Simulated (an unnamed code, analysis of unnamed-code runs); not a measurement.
**V_O (F centre) (0) in a 64-atom cell of MgO (Fm-3m)**

One charge state (0) of a vacancy in MgO (Fm-3m), run in a cell of 64 host atoms with 1 O taken out.

Calculated with the unnamed code; plane-wave PAW DFT, PBEsol; relaxation and single points of a defect supercell.

### 1. The starting structure

The cell holds 63 atoms: 32 Mg and 31 O. Its edges and angles: a = 8.429 Å, b = 8.429 Å, c = 8.429 Å, α = 90.0°, β = 90.0°, γ = 90.0°. It derives from MgO (space group Fm-3m). Nearest the centre at fractional (0.250, 0.500, 0.500): Mg12 at 2.11 Å, Mg19 at 2.11 Å, Mg25 at 2.11 Å, Mg56 at 2.11 Å, Mg28 at 2.11 Å, Mg27 at 2.11 Å, O14 at 2.98 Å, O8 at 2.98 Å.

Structure file:

```xyz
63
Lattice="8.4288 0.0000 0.0000 0.0000 8.4288 0.0000 0.0000 0.0000 8.4288" Properties=species:S:1:pos:R:3 pbc="T T T"
Mg    0.0000    0.0000    0.0000
Mg    0.0000    2.1072    2.1072
Mg    2.1072    0.0000    2.1072
Mg    2.1072    2.1072    0.0000
O     0.0000    0.0000    2.1072
O     0.0000    2.1072    0.0000
O     2.1072    0.0000    0.0000
O     2.1072    2.1072    2.1072
Mg    0.0000    0.0000    4.2144
Mg    0.0000    2.1072    6.3216
Mg    2.1072    0.0000    6.3216
Mg    2.1072    2.1072    4.2144
O     0.0000    0.0000    6.3216
O     0.0000    2.1072    4.2144
O     2.1072    0.0000    4.2144
O     2.1072    2.1072    6.3216
Mg    0.0000    4.2144    0.0000
Mg    0.0000    6.3216    2.1072
Mg    2.1072    4.2144    2.1072
Mg    2.1072    6.3216    0.0000
O     0.0000    4.2144    2.1072
O     0.0000    6.3216    0.0000
O     2.1072    4.2144    0.0000
O     2.1072    6.3216    2.1072
Mg    0.0000    4.2144    4.2144
Mg    0.0000    6.3216    6.3216
Mg    2.1072    4.2144    6.3216
Mg    2.1072    6.3216    4.2144
O     0.0000    4.2144    6.3216
O     0.0000    6.3216    4.2144
O     2.1072    6.3216    6.3216
Mg    4.2144    0.0000    0.0000
Mg    4.2144    2.1072    2.1072
Mg    6.3216    0.0000    2.1072
Mg    6.3216    2.1072    0.0000
O     4.2144    0.0000    2.1072
O     4.2144    2.1072    0.0000
O     6.3216    0.0000    0.0000
O     6.3216    2.1072    2.1072
Mg    4.2144    0.0000    4.2144
Mg    4.2144    2.1072    6.3216
Mg    6.3216    0.0000    6.3216
Mg    6.3216    2.1072    4.2144
O     4.2144    0.0000    6.3216
O     4.2144    2.1072    4.2144
O     6.3216    0.0000    4.2144
O     6.3216    2.1072    6.3216
Mg    4.2144    4.2144    0.0000
Mg    4.2144    6.3216    2.1072
Mg    6.3216    4.2144    2.1072
Mg    6.3216    6.3216    0.0000
O     4.2144    4.2144    2.1072
O     4.2144    6.3216    0.0000
O     6.3216    4.2144    0.0000
O     6.3216    6.3216    2.1072
Mg    4.2144    4.2144    4.2144
Mg    4.2144    6.3216    6.3216
Mg    6.3216    4.2144    6.3216
Mg    6.3216    6.3216    4.2144
O     4.2144    4.2144    6.3216
O     4.2144    6.3216    4.2144
O     6.3216    4.2144    4.2144
O     6.3216    6.3216    6.3216
```

Screening for the image-charge correction: ε∞ = 3.25, ε0 = 10.37, from a response run on this crystal (DFPT, PBEsol) at that run's own cell.

The cell's shortest repeat is 8.4 Å.

### 2. Relaxing the atoms, PBEsol

Random displacements of about 0.05 Å break the site symmetry at the start, so that the relaxation can reach a distorted minimum if there is one. Forces are taken at the zone centre alone.

q0.relax_smeared/input.yaml

```yaml
crystal:
  lattice:
    - [4.2144038, 0.0, 0.0]
    - [0.0, 4.2144038, 0.0]
    - [0.0, 0.0, 4.2144038]
  atoms:
    - { symbol: Mg, position: [0.0, 0.0, 0.0] }
    - { symbol: Mg, position: [0.0, 0.5, 0.5] }
    - { symbol: Mg, position: [0.5, 0.0, 0.5] }
    - { symbol: Mg, position: [0.5, 0.5, 0.0] }
    - { symbol: O, position: [0.0, 0.0, 0.5] }
    - { symbol: O, position: [0.0, 0.5, 0.0] }
    - { symbol: O, position: [0.5, 0.0, 0.0] }
    - { symbol: O, position: [0.5, 0.5, 0.5] }
  supercell: [2, 2, 2]
  defects: [{ vacancy: 30 }]
basis:
  ecutwfc: 420
  xc_grid: 2
hamiltonian:
  xc: pbesol
kpoints:
  mp_grid: { grid: [1, 1, 1] }
scf:
  occupations: { method: fermi_dirac, width: 0.01 }
  max_iter: 60
output:
  forces: true
  charged_corrections: { epsilon: 3.25, static_epsilon: 10.37 }
relax:
  f_tol: 0.01
  max_steps: 80
  random_displacement: { amplitude: 0.05, seed: 8 }
checkpoint:
  write: "../q0.relax_smeared.run"
  compress: false
  write_wavefunctions: true
  write_every: 100000
```

On the command line:

```bash
$ dft run input.yaml --threads 4 --pin off --max-ram 7536MiB --backend cpu --events-out ev --progress --plain --runs-dir out
```

Numbers of over 12 decimals in the logs are rounded to 6 here.

The log of the run:

```text
[... repeated set-up lines and file paths are left out, and long positions are rounded to six places ...]
Engine: dft, x86_64-unknown-linux-gnu
Pseudopotentials: kind: paw
Pseudopotential: Mg, paw, valence charge 10, recommended cutoff 420 eV (normal), Mg.paw
Pseudopotential: O, paw, valence charge 6, recommended cutoff 420 eV (normal), O.paw
Functional definition: PBEsol
  exchange = pbesol_x
  correlation = pbesol_c
Crystal: 63 atoms, lattice volume = 598.823 Å³
Basis set: ecut = 420 eV, 11753 PW (Γ), exchange–correlation on 120×120×120 points (8 copies of the dense FFT grid, shifted against one another)
Bands: 316, of which v1, the nominal top of the filled ones, is band 253 counted from 1 (252 counted from 0)
Symmetry: 1 space group operations
k-points: 1
Non-local potential: Mg, projectors of the file, l = 0: 3, l = 1: 2, l = 2: 1
Non-local potential: O, projectors of the file, l = 0: 2, l = 1: 2, l = 2: 1
PAW form: soft (Blöchl's): semilocal exchange-correlation on the pseudo side does not see the compensation charge
PAW frozen core: Mg, regenerated for the run's functional, and the local potential with it (the file was generated under x = pbe(κ = 0.804, μ = 0.219515), c = pbe(β = 0.066725))
PAW frozen core: O, regenerated for the run's functional, and the local potential with it (the file was generated under x = pbe(κ = 0.804, μ = 0.219515), c = pbe(β = 0.066725))
PAW one-centre angular grid: Mg, 110 points (default); XC on 64 Gauss nodes
PAW one-centre angular grid: O, 110 points (default); XC on 64 Gauss nodes
Initial density: superposition of atomic densities (neutral atoms: chi_scale 0, normalization atom), corrected by the library's trained network
Initial wavefunctions: pseudopotential atomic-orbital guess
Functional: x = pbesol(κ = 0.804, μ = 0.123457), c = pbesol(β = 0.046)
SCF iter   1: F=—  HF=-78661.930375 eV  |F-HF|=—  |Δ(HF+E_count)|=         —  Δρ=1.41e-2  dr2=9.35e-1  ethr=1.77e-3  ⟨swp⟩=6.0  Hψ=1352  notcnv=0  defer=7
preconditioner: auto → Resta (q_TF=auto, 2.653 Å⁻¹)  ε∞=3.4  [insulator: Δε(μ)=2.858 eV  Ē_g=15.411 eV  σ=0.010 eV  W_gap=1.00  n_scr=178 (ndim 8)  ℏωp=24.0 eV  f_vac=0.000  D(μ)=0.00/eV (n_scr^D=0)  ε∞_Penn≈3.4]
SCF iter   2: F=—  HF=-78661.677281 eV  |F-HF|=—  |Δ(HF+E_count)|=   2.53e-1  Δρ=4.46e-3  dr2=1.18e-1  ethr=1.85e-4  ⟨swp⟩=2.0  Hψ=404  notcnv=0  defer=59
SCF iter   3: F=—  HF=-78661.648520 eV  |F-HF|=—  |Δ(HF+E_count)|=   2.88e-2  Δρ=1.02e-3  dr2=3.34e-3  ethr=2.32e-5  ⟨swp⟩=2.0  Hψ=385  notcnv=0  defer=59
SCF iter   4: F=—  HF=-78661.648278 eV  |F-HF|=—  |Δ(HF+E_count)|=   2.42e-4  Δρ=2.79e-4  dr2=3.70e-4  ethr=6.60e-7  ⟨swp⟩=2.0  Hψ=346  notcnv=0  defer=59
SCF iter   5: F=—  HF=-78661.642702 eV  |F-HF|=—  |Δ(HF+E_count)|=   5.58e-3  Δρ=6.86e-5  dr2=2.49e-5  ethr=7.30e-8  ⟨swp⟩=2.0  Hψ=510  notcnv=0  defer=59
SCF iter   6: F=—  HF=-78661.642701 eV  |F-HF|=—  |Δ(HF+E_count)|=   9.59e-7  Δρ=3.31e-5  dr2=5.37e-6  ethr=4.94e-10  ⟨swp⟩=4.0  Hψ=1047  notcnv=0
SCF iter   7: F=-78661.642699 eV  HF=-78661.642699 eV  |F-HF|=2.07e-7  |Δ(HF+E_count)|=   1.41e-6  Δρ=7.10e-6  dr2=2.61e-7  ethr=4.94e-10  ⟨swp⟩=4.0  Hψ=824  notcnv=0
SCF 1 converged in 7 iterations: F = -78661.642699 eV  dr2 = 2.61e-7
  greatest PAW one-centre occupation: 1.000 electrons in one spin orbital (limit 2), on the Mg atom at site 33 (counted from 0), in its partial waves of l = 0
relax step   1: F+E_penalty+E_count = -78661.64269926 eV  Δ(F+E_penalty+E_count) = +0.000e0 eV  max|allowed force component| = 9.191e-1 eV/Å  Δτ_max = 0.0000 Å  (7 SCF iters, dr2 threshold 2.50e-6 eV, accepted)
[... the SCF cycles and remarks between the steps are left out from here to the last step ...]
relax step   2: F+E_penalty+E_count = -78662.27668952 eV  Δ(F+E_penalty+E_count) = -6.340e-1 eV  max|allowed force component| = 5.171e-1 eV/Å  Δτ_max = 0.0444 Å  (6 SCF iters, dr2 threshold 5.28e-5 eV, accepted)
relax step   3: F+E_penalty+E_count = -78662.61129478 eV  Δ(F+E_penalty+E_count) = -3.346e-1 eV  max|allowed force component| = 1.246e-2 eV/Å  Δτ_max = 0.0509 Å  (5 SCF iters, dr2 threshold 1.67e-5 eV, accepted)
relax step   4: F+E_penalty+E_count = -78662.61130159 eV  Δ(F+E_penalty+E_count) = -6.814e-6 eV  max|allowed force component| = 1.250e-2 eV/Å  Δτ_max = 0.0000 Å  (4 SCF iters, accepted)
SCF iter   1: F=—  HF=-78662.620538 eV  |F-HF|=—  |Δ(HF+E_count)|=         —  Δρ=1.26e-4  dr2=5.92e-5  ethr=1.35e-7  ⟨swp⟩=6.0  Hψ=739  notcnv=0  defer=59
SCF iter   2: F=—  HF=-78662.611424 eV  |F-HF|=—  |Δ(HF+E_count)|=   9.11e-3  Δρ=6.75e-5  dr2=1.75e-5  ethr=1.17e-8  ⟨swp⟩=2.0  Hψ=617  notcnv=0  defer=59
SCF iter   3: F=—  HF=-78662.611420 eV  |F-HF|=—  |Δ(HF+E_count)|=   3.90e-6  Δρ=1.96e-5  dr2=1.53e-6  ethr=3.46e-9  ⟨swp⟩=2.0  Hψ=478  notcnv=0  defer=59
SCF iter   4: F=-78662.611419 eV  HF=-78662.611419 eV  |F-HF|=2.00e-8  |Δ(HF+E_count)|=   3.94e-7  Δρ=5.58e-6  dr2=9.14e-8  ethr=1.98e-11  ⟨swp⟩=3.0  Hψ=1051  notcnv=0
SCF 5 converged in 4 iterations: F = -78662.611419 eV  dr2 = 9.14e-8
relax step   5: F+E_penalty+E_count = -78662.61141919 eV  Δ(F+E_penalty+E_count) = -1.176e-4 eV  max|allowed force component| = 1.285e-3 eV/Å  Δτ_max = 0.0014 Å  (4 SCF iters, accepted)
NSCF: frozen V_eff on 1 k-points
the band table was solved once a step of the walk had ended and its energy, with any forces and stress, was formed, with the checks that follow a solve (1086 applications of the Hamiltonian). They found nothing against the state; [...]
SCF converged after 4 iterations
Free energy (F): -78662.611419 eV
Harris-Foulkes:  -78662.611419 eV  (|F-HF|=2.00e-8)
Internal energy: -78662.611419 eV  (E = F + TS)
E sigma→0 (E₀):  -78662.611419 eV
Fermi energy:    11.586476 eV
--- Per-component energies (eV) ---
  E_band       = -9425.158728
  E_kinetic    = 7982.111527
  E_local      = -51628.298389  (includes V_loc(G=0)·N_el)
  E_nonlocal   = 4552.922497
  E_hartree    = 17891.057692
  E_xc         = -3250.508647
  E_vxc        = -4188.598515  (∫ρ·V_xc dr)
  E_paw        = -13706.654876  (= ΣΔE_a)
  E_vpaw       = -1925.465119  (= ΣTr[D̂ρ^β])
  E_aug_tail   = 0.077955  (compensation charges beyond the density's cutoff)
  E_ewald      = -40506.296697
  E_core_change = 2.977518  (= ΣΔE_core)
  E_smearing   = -0.000000  (= −TS)
  E_closure    = -0.000000  (closes the sum)
  Σ components = -78662.611419   (vs F -78662.611419, Δ=0.00e0)
--- Forces (eV/Å), atoms counted from 1 ---
  atom   1  Mg     0.00027015    -0.00004311    -0.00013796
  atom   2  Mg    -0.00004691     0.00004279    -0.00013212
  [... 5 atoms left out ...]
  atom   8  O     -0.00011209    -0.00060225    -0.00091117
  [... 3 atoms left out ...]
  atom  12  Mg     0.00020011     0.00101540    -0.00001582
  [... 1 atom left out ...]
  atom  14  O     -0.00100487    -0.00089790     0.00006711
  [... 4 atoms left out ...]
  atom  19  Mg    -0.00004301     0.00007317     0.00061796
  [... 4 atoms left out ...]
  atom  24  O      0.00009953     0.00072796    -0.00052240
  atom  25  Mg     0.00082702    -0.00038666     0.00032065
  [... 1 atom left out ...]
  atom  27  Mg     0.00007199     0.00031357    -0.00128920
  atom  28  Mg    -0.00011687    -0.00094577     0.00041029
  [... 2 atoms left out ...]
  atom  31  O     -0.00000101     0.00076570     0.00070383
  [... 24 atoms left out ...]
  atom  56  Mg    -0.00091991    -0.00050345     0.00040955
  [... 7 atoms left out ...]
  max |Σ_I F_I| component: 2.43e-4 eV/Å
--- Band table (eV) ---
  k-point 0: bands = ["-64.0427", "-64.0402", "-64.0402", "-64.0402", [... 308 left out ...] "19.8328", "19.8328", "19.9290", "19.9850"]
--- Relaxed structure (5 steps of the walk, 5 accepted, 0 SCFs on fresh bases) ---
  F+E_penalty+E_count = -78662.61141919 eV   max|allowed force component| = 1.285e-3 eV/Å
  atoms:
    - { symbol: Mg, position: [-0.000695, 0.000429, -0.000360] }
    - { symbol: Mg, position: [-0.000613, 0.250453, 0.249664] }
    [... 5 atoms left out ...]
    - { symbol: O, position: [0.249363, 0.250223, 0.249434] }
    [... 3 atoms left out ...]
    - { symbol: Mg, position: [0.249361, 0.247486, 0.499638] }
    [... 1 atom left out ...]
    - { symbol: O, position: [-0.000839, 0.250227, 0.499636] }
    [... 4 atoms left out ...]
    - { symbol: Mg, position: [0.249362, 0.500427, 0.246700] }
    [... 4 atoms left out ...]
    - { symbol: O, position: [0.249361, 0.750634, 0.249431] }
    - { symbol: Mg, position: [-0.003579, 0.500435, 0.499633] }
    [... 1 atom left out ...]
    - { symbol: Mg, position: [0.249361, 0.500427, 0.752585] }
    - { symbol: Mg, position: [0.249363, 0.753371, 0.499634] }
    [... 2 atoms left out ...]
    - { symbol: O, position: [0.249362, 0.750634, 0.749841] }
    [... 24 atoms left out ...]
    - { symbol: Mg, position: [0.502304, 0.500435, 0.499633] }
    [... 7 atoms left out ...]
```

Elapsed: 14 s, on 4 threads of AMD EPYC 7B13 (Zen 3), shared host; peak memory 0.95 GiB; 51 s of CPU time.

The steps of the relaxation:

| step | energy less that of the first step (eV) | largest force component (eV/Å) |
| --- | --- | --- |
| 1 | 0.0000 | 0.9191 |
| 2 | -0.6340 | 0.5171 |
| 3 | -0.9686 | 0.0125 |
| 4 | -0.9686 | 0.0125 |
| 5 | -0.9687 | 0.0013 |

The atoms that moved most (Å, from the sites as typed, ahead of the random displacement, the mean shift of all atoms taken out):

```csv
atom,dx,dy,dz,length
Mg27,0.000,0.000,0.025,0.025
Mg12,0.000,-0.025,0.000,0.025
Mg56,0.025,0.000,0.000,0.025
Mg28,0.000,0.025,0.000,0.025
Mg25,-0.025,0.000,0.000,0.025
Mg19,0.000,0.000,-0.025,0.025
Mg59,0.000,0.005,0.000,0.005
Mg48,0.005,0.000,0.000,0.005
```

The largest force component ends at 0.0013 eV/Å, within the tolerance of 0.01 eV/Å. The energy fell by 0.97 eV, counted from the randomly displaced start.

The atoms nearest to the centre after the run:

| atom | distance (Å) |
| --- | --- |
| Mg56 | 2.127 |
| Mg12 | 2.128 |
| Mg27 | 2.129 |
| Mg19 | 2.135 |
| Mg28 | 2.136 |
| Mg25 | 2.137 |
| O45 | 2.976 |
| O60 | 2.976 |
| O16 | 2.978 |
| O52 | 2.981 |
| O61 | 2.981 |
| O8 | 2.982 |
| O31 | 2.983 |
| O14 | 2.984 |
| O29 | 2.984 |
| O24 | 2.987 |

(Part 1 of 2 ends here.)

[Logs are printed without paths, hosts, clocks, repeated set-up lines and the standing remarks that a program may print on its own settings, such as how far it seeks lower states.]

[Hosts, paths, dates, database ids (printed as entryN), source tags and the programs' standing remarks are cut or masked in the printed files.]

[A defect's name tells the site on which it was built; relaxed atoms can leave that site.]

[For some hosts the program warned that the k-mesh of the response run may be too coarse for force constants and the static dielectric constant; such warnings are not shown here.]
